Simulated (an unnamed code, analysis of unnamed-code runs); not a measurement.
# KPF6 (R-3):V_K (0), patterns of moments

Aim: which arrangement of moments on the neighbours of V_K in KPF6 (R-3) lies lowest at charge 0? Model: a cell of 64 host atoms with 1 K taken out, one relaxed structure.

Main program and level: unnamed code; plane-wave PAW DFT, PBEsol; single point of a defect supercell from a chosen pattern of moments, total moment held; PAW set soft_1.

### Step 1. The structure

The cell holds 63 atoms: 8 P, 48 F and 7 K. Its edges and angles: a = 9.659 Å, b = 9.659 Å, c = 9.659 Å, α = 98.2°, β = 98.2°, γ = 98.2°. It derives from KPF6 (space group R-3). Nearest the centre at fractional (0.250, 0.250, 0.250): F4 at 2.95 Å, F3 at 2.96 Å, F2 at 2.96 Å, F6 at 2.96 Å, F5 at 2.96 Å, F7 at 2.96 Å, F39 at 2.96 Å, F18 at 2.97 Å.

The cell's shortest repeat is 9.7 Å.

### Step 2. The first start

Dangling bonds can carry their moments parallel or opposed, and an SCF tends to stay where it starts, so several patterns are tried without symmetry.

Starting moments of +1, −1 or 0 μB sit on F4, F3, F2 and F6; their sum is held.

signs.q0_M1.pbesol.0/input.yaml

```yaml
crystal:
  lattice:
    - [7.29980808, 4.21454616, 4.71586217]
    - [-7.29980808, 4.21454616, 4.71586217]
    - [0.0, -8.42909232, 4.71586217]
  atoms:
    - { symbol: P, position: [-0.00113850083, -0.00154802231, -0.00164217706] }
    - { symbol: F, position: [0.11814489751, 0.46763193836, 0.11750293666], spin: -1.0 }
    - { symbol: F, position: [0.11799710094, 0.11769238039, 0.46751712503], spin: 0.0 }
    - { symbol: F, position: [0.03285867118, 0.38244291979, 0.3822567969], spin: 1.0 }
    - { symbol: F, position: [0.38288564224, 0.38248840734, 0.03226157245] }
    - { symbol: F, position: [0.3828293886, 0.03249714927, 0.38235002475], spin: 1.0 }
    - { symbol: F, position: [0.46807017209, 0.11768369992, 0.11752398427] }
    - { symbol: K, position: [0.25045866596, 0.25007106114, 0.74992243473] }
    - { symbol: P, position: [-0.00057374172, -0.00103517452, 0.50125465573] }
    - { symbol: F, position: [0.11857433967, 0.46284338918, 0.61975864775] }
    - { symbol: F, position: [0.11534869438, 0.11506427111, 0.95734285981] }
    - { symbol: F, position: [0.03761160327, 0.38203341033, 0.8800054974] }
    - { symbol: F, position: [0.38548865147, 0.38499062276, 0.54238969348] }
    - { symbol: F, position: [0.38233375178, 0.03724897288, 0.88003127671] }
    - { symbol: F, position: [0.46338649667, 0.11812733644, 0.61983759487] }
    - { symbol: K, position: [0.25050292482, 0.75006632633, 0.24992112541] }
    - { symbol: P, position: [-0.00055569246, 0.50136444691, -0.00109422179] }
    - { symbol: F, position: [0.11546738358, 0.95746164749, 0.11487270131] }
    - { symbol: F, position: [0.11847402199, 0.61994722229, 0.46278938455] }
    - { symbol: F, position: [0.03764206917, 0.88018298021, 0.38183454014] }
    - { symbol: F, position: [0.38245260746, 0.88017779256, 0.0370301918] }
    - { symbol: F, position: [0.38540136617, 0.54262067266, 0.38488204183] }
    - { symbol: F, position: [0.4633549738, 0.6199757999, 0.11799908505] }
    - { symbol: K, position: [0.25046343175, 0.75006478555, 0.749901561] }
    - { symbol: P, position: [-0.0008460976, 0.50104542404, 0.5009723713] }
    - { symbol: F, position: [0.11634364312, 0.95849996263, 0.62139390449] }
    - { symbol: F, position: [0.11624013992, 0.62159378195, 0.95839968641] }
    - { symbol: F, position: [0.03436734946, 0.87746564692, 0.87727660531] }
    - { symbol: F, position: [0.38479341407, 0.87855487557, 0.54147909734] }
    - { symbol: F, position: [0.38463818706, 0.54172249279, 0.8784331043] }
    - { symbol: F, position: [0.46651549867, 0.62258782243, 0.62247663384] }
    - { symbol: K, position: [0.75047977629, 0.25002375025, 0.249905205] }
    - { symbol: P, position: [0.50177010619, -0.0009357121, -0.00118543213] }
    - { symbol: F, position: [0.62039135491, 0.46294408772, 0.11787063403] }
    - { symbol: F, position: [0.62034050386, 0.11821145727, 0.46271988085] }
    - { symbol: F, position: [0.54300605805, 0.38508900838, 0.38477553151] }
    - { symbol: F, position: [0.88064033729, 0.38195409531, 0.03710125072] }
    - { symbol: F, position: [0.88050599227, 0.03711391605, 0.38192092792] }
    - { symbol: F, position: [0.95782510225, 0.11494798111, 0.11494999638] }
    - { symbol: K, position: [0.75046591274, 0.25011510099, 0.74991093813] }
    - { symbol: P, position: [0.5015594501, -0.0012086534, 0.50094284666] }
    - { symbol: F, position: [0.62308865658, 0.46610216586, 0.62237502191] }
    - { symbol: F, position: [0.62189679057, 0.11595624642, 0.95828852938] }
    - { symbol: F, position: [0.54201007093, 0.38439420683, 0.87830804977] }
    - { symbol: F, position: [0.8790079368, 0.38414794679, 0.54146932059] }
    - { symbol: F, position: [0.87776370253, 0.03391958179, 0.87735874869] }
    - { symbol: F, position: [0.95888496599, 0.11574262802, 0.62147547282] }
    - { symbol: K, position: [0.75047705138, 0.75005686714, 0.2499166035] }
    - { symbol: P, position: [0.50151337851, 0.50117994533, -0.00144384927] }
    - { symbol: F, position: [0.62201874351, 0.95857150783, 0.11560586696] }
    - { symbol: F, position: [0.62300055452, 0.6226796256, 0.46589242675] }
    - { symbol: F, position: [0.54205563923, 0.87865710187, 0.38403593755] }
    - { symbol: F, position: [0.87788316171, 0.8773506459, 0.03385095263] }
    - { symbol: F, position: [0.87891494935, 0.54156284838, 0.38418650414] }
    - { symbol: F, position: [0.95895305834, 0.62150312897, 0.11581063608] }
    - { symbol: K, position: [0.75042433001, 0.75005429117, 0.74986432747] }
    - { symbol: P, position: [0.50199735214, 0.50159299238, 0.50138441088] }
    - { symbol: F, position: [0.6220174406, 0.96362931553, 0.62126104403] }
    - { symbol: F, position: [0.621873862, 0.62160084459, 0.96340233708] }
    - { symbol: F, position: [0.53694032377, 0.87872125809, 0.8783905349] }
    - { symbol: F, position: [0.87912460849, 0.87850442012, 0.5364371118] }
    - { symbol: F, position: [0.87901220327, 0.53655652183, 0.87858277846] }
    - { symbol: F, position: [0.96397102647, 0.62136606959, 0.62141553828] }
  host:
    repeats: [2, 2, 2]
    atoms:
      - { symbol: K, position: [0.5, 0.5, 0.5] }
      - { symbol: P, position: [0.0, 0.0, 0.0] }
      # ... 6 more atoms of the perfect host
  symmetry: { detect: false }
basis:
  ecutwfc: 420
  xc_grid: 2
hamiltonian:
  xc: pbesol
  pseudopotentials: { kind: paw, paw: { folder: soft_1 }, xc_functional: pbe }
kpoints:
  mp_grid: { grid: [1, 1, 1] }
magnetization:
  spin_polarized: true
  initial_magnetization: 1
  spin_locking: { lock_magnetization: hard }
scf:
  occupations: { method: fermi_dirac, width: 0.01 }
  max_iter: 80
  lower_state_search: "off"
output:
  forces: true
```

Command:

```console
$ dft run input.yaml --threads 4 --pin off --max-ram 7536MiB --backend cpu --events-out ev --progress --plain --runs-dir out
```

Numbers of over 12 decimals in the logs are rounded to 6 here.

The program printed:

```text
[... repeated set-up lines and file paths are left out, and long positions are rounded to six places ...]
Engine: dft, aarch64-unknown-linux-gnu
Pseudopotentials: kind: paw
Pseudopotential: P, paw, valence charge 5, recommended cutoff 420 eV (normal), soft_1/P.paw
Pseudopotential: F, paw, valence charge 7, recommended cutoff 420 eV (normal), soft_1/F.paw
Pseudopotential: K, paw, valence charge 9, recommended cutoff 420 eV (normal), soft_1/K.paw
Functional definition: PBEsol
  exchange = pbesol_x
  correlation = pbesol_c
Crystal: 63 atoms, lattice volume = 870.512 Å³
Basis set: ecut = 420 eV, 16965 PW (Γ), exchange–correlation on 144×144×144 points (8 copies of the dense FFT grid, shifted against one another)
Bands: 283, of which v1, the nominal top of the filled ones, is band 220 counted from 1 (219 counted from 0)
Symmetry: 1 space group operations
k-points: 1
Non-local potential: P, projectors of the file, l = 0: 2, l = 1: 2, l = 2: 1
Non-local potential: F, projectors of the file, l = 0: 2, l = 1: 2, l = 2: 1
Non-local potential: K, projectors of the file, l = 0: 3, l = 1: 2, l = 2: 2
PAW form: soft (Blöchl's): semilocal exchange-correlation on the pseudo side does not see the compensation charge
PAW frozen core: P, regenerated for the run's functional, and the local potential with it (the file was generated under x = pbe(κ = 0.804, μ = 0.219515), c = pbe(β = 0.066725))
PAW frozen core: F, regenerated for the run's functional, and the local potential with it (the file was generated under x = pbe(κ = 0.804, μ = 0.219515), c = pbe(β = 0.066725))
PAW frozen core: K, regenerated for the run's functional, and the local potential with it (the file was generated under x = pbe(κ = 0.804, μ = 0.219515), c = pbe(β = 0.066725))
PAW one-centre angular grid: P, 110 points (default); XC on 64 Gauss nodes
PAW one-centre angular grid: F, 110 points (default); XC on 64 Gauss nodes
PAW one-centre angular grid: K, 110 points (default); XC on 64 Gauss nodes
Initial density: superposition of atomic densities (chi_scale 0.1, normalization cell, long waves kept (reshape's long-wave potential 0.49 eV rms))
Starting moments: Σ|m| = 3 μB on 3 of 63 sites
Initial wavefunctions: pseudopotential atomic-orbital guess
Functional: x = pbesol(κ = 0.804, μ = 0.123457), c = pbesol(β = 0.046)
SCF iter   1: F=—  HF=-55020.318528 eV  |F-HF|=—  |Δ(HF+E_count)|=         —  Δρ=3.98e-2 (↑3.98e-2 ↓3.75e-2)  dr2=6.13e1  dr2_m=2.08e0  M=1.000 μB ∫|m|=1.340 μB  β_m=0.30  ethr=3.10e-3  ⟨swp⟩=9.5  Hψ=3055  notcnv=0  defer=9
preconditioner: auto → Resta (q_TF=auto, 2.434 Å⁻¹)  ε∞=3.4  [insulator: Δε(μ)=0.047 eV  Ē_g=16.655 eV  σ=0.010 eV  W_gap=0.82  n_scr=212 (ndim 8)  ℏωp=25.9 eV  f_vac=0.104  D(μ)=15.98/eV (n_scr^D=80)  ε∞_Penn≈3.4]
spin=Collinear: Resta preconditioning applied to the charge; magnetization (m = ρ↑ − ρ↓) channel mixes plain (no charge-response kernel on spin).
SCF iter   2: F=—  HF=-55007.916764 eV  |F-HF|=—  |Δ(HF+E_count)|=    1.24e1  Δρ=3.38e-2 (↑2.70e-2 ↓3.38e-2)  dr2=3.18e1  dr2_m=2.48e0  M=1.000 μB ∫|m|=1.413 μB  β_m=0.30  ethr=3.10e-3  ⟨swp⟩=3.0  Hψ=1108  notcnv=0  defer=118
SCF iter   3: F=—  HF=-54998.033801 eV  |F-HF|=—  |Δ(HF+E_count)|=    9.88e0  Δρ=1.80e-2 (↑1.80e-2 ↓1.73e-2)  dr2=9.22e0  dr2_m=9.48e-1  M=1.000 μB ∫|m|=1.264 μB  β_m=0.30  ethr=3.10e-3  ⟨swp⟩=5.5  Hψ=1739  notcnv=0  defer=108
SCF iter   4: F=—  HF=-54995.138918 eV  |F-HF|=—  |Δ(HF+E_count)|=    2.89e0  Δρ=1.27e-2 (↑1.27e-2 ↓1.20e-2)  dr2=2.97e0  dr2_m=5.14e-1  M=1.000 μB ∫|m|=1.209 μB  β_m=0.30  ethr=2.10e-3  ⟨swp⟩=8.0  Hψ=1618  notcnv=0  defer=108
SCF iter   5: F=—  HF=-54994.645391 eV  |F-HF|=—  |Δ(HF+E_count)|=   4.94e-1  Δρ=1.12e-2 (↑8.24e-3 ↓1.12e-2)  dr2=1.64e0  dr2_m=4.71e-1  M=1.000 μB ∫|m|=1.193 μB  β_m=0.30  ethr=6.76e-4  ⟨swp⟩=4.0  Hψ=690  notcnv=0  defer=110
[...]
SCF iter  17: F=—  HF=-54994.355346 eV  |F-HF|=—  |Δ(HF+E_count)|=   3.05e-6  Δρ=1.93e-5 (↑6.29e-6 ↓1.93e-5)  dr2=5.01e-6  dr2_m=6.19e-7  M=1.000 μB ∫|m|=1.101 μB  β_m=0.62  ethr=1.23e-9  ⟨swp⟩=2.0  Hψ=793  notcnv=0  defer=110
SCF iter  18: F=—  HF=-54994.355345 eV  |F-HF|=—  |Δ(HF+E_count)|=   1.16e-6  Δρ=1.17e-5 (↑2.79e-6 ↓1.17e-5)  dr2=1.84e-6  dr2_m=2.26e-7  M=1.000 μB ∫|m|=1.101 μB  β_m=0.52  ethr=1.14e-9  ⟨swp⟩=2.0  Hψ=721  notcnv=0  defer=110
SCF iter  19: F=—  HF=-54994.355344 eV  |F-HF|=—  |Δ(HF+E_count)|=   2.48e-7  Δρ=5.98e-6 (↑1.68e-6 ↓5.98e-6)  dr2=4.95e-7  dr2_m=6.59e-8  M=1.000 μB ∫|m|=1.101 μB  β_m=0.47  ethr=4.18e-10  ⟨swp⟩=2.0  Hψ=558  notcnv=0  defer=110
iter 20 did not close the SCF: its close was put off for a magnetic moment that had not settled (scf_convergence_deferred on its scf_iter line)
SCF iter  20: F=-54994.355344 eV  HF=-54994.355344 eV  |F-HF|=4.04e-8  |Δ(HF+E_count)|=   1.08e-7  Δρ=1.38e-6 (↑8.04e-7 ↓1.38e-6)  dr2=4.11e-8  dr2_m=3.40e-9  M=1.000 μB ∫|m|=1.101 μB  β_m=0.68  ethr=2.28e-11  ⟨swp⟩=3.0  Hψ=1621  notcnv=0
iter 21 did not close the SCF: its close was put off for a magnetic moment that had not settled (scf_convergence_deferred on its scf_iter line)
SCF iter  21: F=-54994.355344 eV  HF=-54994.355344 eV  |F-HF|=1.71e-8  |Δ(HF+E_count)|=   1.84e-8  Δρ=1.15e-6 (↑4.35e-7 ↓1.15e-6)  dr2=1.86e-8  dr2_m=1.92e-9  M=1.000 μB ∫|m|=1.101 μB  β_m=0.66  ethr=9.37e-12  ⟨swp⟩=2.0  Hψ=1428  notcnv=0
iter 22 did not close the SCF: its close was put off for a magnetic moment that had not settled (scf_convergence_deferred on its scf_iter line)
SCF iter  22: F=-54994.355344 eV  HF=-54994.355344 eV  |F-HF|=7.32e-9  |Δ(HF+E_count)|=   3.45e-9  Δρ=7.83e-7 (↑2.78e-7 ↓7.83e-7)  dr2=8.28e-9  dr2_m=8.87e-10  M=1.000 μB ∫|m|=1.101 μB  β_m=0.57  ethr=4.25e-12  ⟨swp⟩=2.0  Hψ=1429  notcnv=0
SCF iter  23: F=-54994.355344 eV  HF=-54994.355344 eV  |F-HF|=1.03e-9  |Δ(HF+E_count)|=   1.67e-9  Δρ=3.33e-7 (↑1.20e-7 ↓3.33e-7)  dr2=1.38e-9  dr2_m=1.92e-10  M=1.000 μB ∫|m|=1.101 μB  ethr=1.89e-12  ⟨swp⟩=1.0  Hψ=1282  notcnv=0
SCF 1 converged in 23 iterations: F = -54994.355344 eV  dr2 = 1.38e-9
[...]
SCF converged after 23 iterations
Stability checked in part: among states of this total moment the steps that led to this state did not find it unstable. No probe was made; neither looks for a lower state of another moment (fixed_total_moment; see scf.lower_state_search)
Magnetization: 1.0000 μB (220.0000 up, 219.0000 down)
Absolute magnetization: 1.1027 μB (∫|ρ↑−ρ↓|, with the PAW one-centre terms)
Spin contamination: 0.0002 ħ² per cell (⟨S²⟩ above its minimum at these occupations)
Per-site moments (μB) at R_I (Å): [(-0.00133128, 0.663148), (0.019339, 0.661462), (0.019315, 0.661471), [... 60 left out ...]
Free energy (F): -54994.355344 eV
Harris-Foulkes:  -54994.355344 eV  (|F-HF|=1.03e-9)
Internal energy: -54994.355098 eV  (E = F + TS)
E sigma→0 (E₀):  -54994.355221 eV
Entropy (-TS):   -0.000247 eV (-0.004 meV/atom)
Fermi energy:    0.048634 (↑ 3.710417, ↓ 0.025833) eV
--- Per-component energies (eV) ---
  E_band       = -3570.936575
  E_kinetic    = 11921.079089
  E_local      = -39123.202021  (includes V_loc(G=0)·N_el)
  E_nonlocal   = 4508.111368
  E_hartree    = 14619.565112
  E_xc         = -5173.688742
  E_vxc        = -6361.808401  (∫ρ·V_xc dr)
  E_paw        = -19183.813326  (= ΣΔE_a)
  E_vpaw       = -3754.280739  (= ΣTr[D̂ρ^β])
  E_aug_tail   = 0.033866  (compensation charges beyond the density's cutoff)
  E_ewald      = -22565.601657
  E_core_change = 3.161214  (= ΣΔE_core)
  E_smearing   = -0.000247  (= −TS)
  E_closure    = 0.000000  (closes the sum)
  Σ components = -54994.355344   (vs F -54994.355344, Δ=0.00e0)
--- Forces (eV/Å), atoms counted from 1 ---
  atom   1  P     -0.00024369    -0.00028203    -0.00145488
  atom   2  F      0.00050389    -0.00013267     0.00024466
  atom   3  F      0.00014399    -0.00028453     0.00036384
  atom   4  F      0.00034048     0.00022301     0.00066494
  atom   5  F     -0.00004173     0.00023598    -0.00025196
  atom   6  F      0.00057989    -0.00034427     0.00041650
  atom   7  F      0.00003843     0.00020283    -0.00091594
  [... 3 atoms left out ...]
  atom  11  F      0.00014853     0.00062395     0.00062332
  [... 1 atom left out ...]
  atom  13  F     -0.00026283     0.00022232     0.00060474
  [... 4 atoms left out ...]
  atom  18  F      0.00041212     0.00008696     0.00018855
  [... 20 atoms left out ...]
  atom  39  F     -0.00056114    -0.00014688     0.00068101
  [... 24 atoms left out ...]
  max |Σ_I F_I| component: 8.25e-6 eV/Å
```

Elapsed: 28 s, on 4 threads of Arm Neoverse V1, shared host; peak memory 1.6 GiB; 1.8 min of CPU time.

### Step 3. All starts

The runs differ in the starting moments and the total held.

```
functional     start  total (μB)  E = F + TS over the lowest (eV)    F4    F3    F2    F6  ∫|m| (μB)
    PBEsol  1 0 -1 1           1                            0.000  0.02  0.02  0.02  0.02       1.10
    PBEsol  -1 0 1 1           1                            0.000  0.02  0.02  0.02  0.02       1.10
    PBEsol   1 1 1 0           3                            7.493  0.04  0.04  0.04  0.04       3.02
    PBEsol   0 1 0 0           1                            0.000  0.02  0.02  0.02  0.02       1.10
    PBEsol   0 1 1 1           3                            7.493  0.04  0.04  0.04  0.04       3.02
    PBEsol   0 0 0 1           1                            0.000  0.02  0.02  0.02  0.02       1.10
```

### Step 4. Summary of results

| Property | Result |
| --- | --- |
| lowest total moment (PBEsol) | 1 μB |
| next total moment (PBEsol) | 3 μB, 7.493 eV higher |

**Reading.** Under PBEsol the 6 starts end in 2 distinct energies; a total of 1 μB lies lowest, 7.493 eV under 3 μB. In the lowest state the spheres of these neighbours hold 0.08 of the 1 μB, so most of the spin lies outside them or farther off. All runs stand on the structure relaxed at a total moment of 1 μB, which favours that state; relaxing each could change the order of states within some tenths of an eV. The smearing term reaches 18 meV, since levels at the Fermi energy are partly filled, so differences of that size aren't settled. Limits: sampling at the zone centre alone can move energies of charged and open-shell states by tenths of an eV or more in cells of this size; PBEsol makes the gap too small and tends to spread out bound carriers.

[Logs are printed without paths, hosts, clocks, repeated set-up lines and the standing remarks that a program may print on its own settings, such as how far it seeks lower states.]

[Hosts, paths, dates, database ids (printed as entryN), source tags and the programs' standing remarks are cut or masked in the printed files.]

[For some hosts the program warned that the k-mesh of the response run may be too coarse for force constants and the static dielectric constant; such warnings are not shown here.]
